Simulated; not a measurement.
# Predicting a coupling of MnS (Alabandite) from a short series in U

One exchange coupling of MnS (Alabandite) was computed for several values of U. Fit a simple law to all rows but one, and predict the row left out.

Method: PBEsol with U = 4 eV on Mn d; plane-wave spin-polarised DFT, collinear, default PAW files, exchange couplings from one run's states.

### Step 1. Set-up

The structure is cubic, space group Fm-3m (No. 225). The conventional cell has a = 5.224 Å, b = 5.224 Å, c = 5.224 Å, α = 90.00°, β = 90.00°, γ = 90.00°. Nearest to Mn lie 6 S at 2.61 Å. S has 6 Mn at 2.61 Å nearest. Farther neighbours and most contacts between anions are not listed.

### Step 2. The reference run

The input, input.yaml:

```yaml
crystal:
  lattice:
    - [0.0, 2.6118, 2.6118]
    - [2.6118, 0.0, 2.6118]
    - [5.2236, 5.2236, 0.0]
  atoms:
    - { symbol: Mn, position: [0.0, 0.0, 0.0], spin: 4.4 }
    - { symbol: Mn, position: [0.0, 0.0, 0.5], spin: -4.4 }
    - { symbol: S, position: [0.5, 0.5, 0.25] }
    - { symbol: S, position: [0.5, 0.5, 0.75] }
magnetization:
  spin_polarized: true
kpoints:
  mp_grid: { grid: [10, 10, 5] }
  band_path:
    path:
      - [0.0, 0.0, 0.0]
      - [0.0, 0.0, -0.5]
      - [0.3125, 0.625, 0.125]
      - [0.3125, 0.6875, 0.5]
      - [0.5, 0.5, 0.5]
      - [0.0, 0.0, 0.0]
      - [0.34375, 0.6875, 0.6875]
    npoints: 11
hamiltonian:
  xc: pbesol
  hubbard:
    sites: [{ species: Mn, l: d, u_eff: 4.0, starting_ns: occupation_matrices }]
scf:
  occupations: { method: fermi_dirac, width: 0.1 }
  lower_state_search: "off"
output:
  write_bands: true
  eigenstates:
    nscf_kmesh: { grid: [10, 10, 5] }
    top_band: c42
    exchange_couplings: { magnetic: [{ species: Mn }] }
checkpoint:
  read: ground.run
```

Launch:

```
$ dft run input.yaml --threads 4 --pin off --max-ram 8192MiB --backend cpu --events-out ev --progress --plain --runs-dir out
```

Numbers of over 12 decimals in the logs are rounded to 6 here.

The program printed:

```text
[...]
k-point 1 ↑: bands = [... 17 lower, 8.0531, 8.0531, 8.9580, 8.9580, 12.4377, 12.5364, 12.5364, 12.8473, ... 6 higher]
  k-point 2 ↑: bands = [... 17 lower, 7.7980, 7.7980, 9.2684, 9.2684, 12.2635, 12.4612, 12.4612, 13.1192, ... 6 higher]
  k-point 57 ↓: bands = [... 17 lower, 5.9728, 6.5470, 7.3838, 8.4197, 12.0750, 12.8784, 12.9813, 13.0036, ... 6 higher]
Occupation matrices written to <dir>
[key lines of the parts left out:]
SCF converged after 11 iterations
Magnetization: 0.0000 μB (21.0000 up, 21.0000 down)
Free energy (F): -9507.397568 eV
Fermi energy:    10.390629 eV
```

Wall time 3.9 min (4 threads of Arm Neoverse V1, shared host); peak memory 1.4 GiB; 15 min of CPU time.

The state is antiferromagnetic, the couplings are taken by the formula for constrained moments, and E = −Σ J_ij e_i·e_j over ordered pairs of unit vectors. The series follows the Mn–Mn pairs at 5.22 Å that are the strongest in this run. The other runs read the same saved state with another U_eff and converge it again.

### Step 3. The series

| U (eV) | J (meV) | mean-field temperature (K) | largest moment (μB) | cheapest rotation on the mesh | gap |
| --- | --- | --- | --- | --- | --- |
| 0 | -6.313 | 274 | 4.15 | negative | open |
| 2.4 | ? | ? | ? | ? | ? |
| 4 | -2.346 | 89.3 | 4.42 | not negative | open |
| 5.6 | -1.116 | 36.0 | 4.48 | not negative | open |

The cheapest rotation is the lowest energy of a small turn of the moments; a negative one marks a state that is not the lowest by its couplings. Wanted: J at U = 2.4 eV.

### Step 4. The fit

As a first guess: antiferromagnetic exchange by virtual hops, direct or through an anion, goes as t²/(U + Δ) in its simplest form, with a hopping t and an offset Δ that U does not change. Then 1/|J| is a straight line in U: 1/|J| = a + b U.

| x = U | y = 1/\|J\| | x − x̄ | y − ȳ | fit |
| --- | --- | --- | --- | --- |
| 0 | 0.1584 | -3.20 | -0.335 | 0.1119 |
| 4 | 0.4263 | 0.800 | -0.0673 | 0.5890 |
| 5.6 | 0.8961 | 2.4 | 0.402 | 0.7798 |

With x̄ = 3.200 and ȳ = 0.4936, least squares gives b = Σ(x − x̄)(y − ȳ)/Σ(x − x̄)² = 0.1193 and a = ȳ − b x̄ = 0.1119. At x = 2.4 the line gives y = 0.3982, so J = -2.51 meV.

### Step 5. Results

```json
{
  "J predicted by the fit": "-2.51 meV",
  "J of the withheld run": "-3.88 meV",
  "mean-field temperature of the withheld run": "158 K",
  "largest moment of the withheld run": "4.34 μB",
  "its cheapest rotation and gap": "negative, open"
}
```

The fit predicts -2.51 meV, and the withheld run gave -3.88 meV: a miss of 35 %. The line holds the rows used within 42 % of J, so this law does not describe the series. No offset Δ is read from this fit. A straight line in J itself holds these rows as well or better (within 11 %), so the series does not single out the hopping form. In 3 of the 4 runs the program gave no Tyablikov temperature (state not lowest and mean unsettled). Where the cheapest rotation is negative the state is not the lowest by its own couplings, or nearly so, and the mean-field temperature can be that of another order; the fit is made on J alone.

Caveats: Leaving out the upper third of the empty bands moves the rigid couplings by up to 17 % in these runs, a measure of how firm the rows are. Temperatures are mean-field values for classical spins, which lie above the model's own transition. Against total energies, these couplings put the other orders at 25 meV («antiferro q=(0,1/2,1/2) +−», self-consistent 34) and 40 meV («ferro +», self-consistent 50) a magnetic atom above «antiferro q=(0,0,1/2) +−» (free energies at a smearing of 0.1 eV; pairs out to 11.1 Å, the last 1 Å of which moves the sums by up to 0.25 meV; q in fractions of the reciprocal vectors of the smallest cell). The cell is a database entry; whether it is the phase that this substance takes at low temperature was not checked, so the results belong to this structure alone. The program's own search for lower states was off in the run that this rests on.

[Logs and program files are shortened in this print: banners, set-up blocks, solver, clock and traceback lines can be left out without a mark of their own.]

[Logs are printed without paths, hosts, clocks, repeated set-up lines and the standing remarks that a program may print on its own settings, such as how far it seeks lower states.]

[Hosts, paths, dates, database ids (printed as entryN), source tags and the programs' standing remarks are cut or masked in the printed files.]

[Where a cell is said to come from a database of computed structures, the database is the Materials Project.]
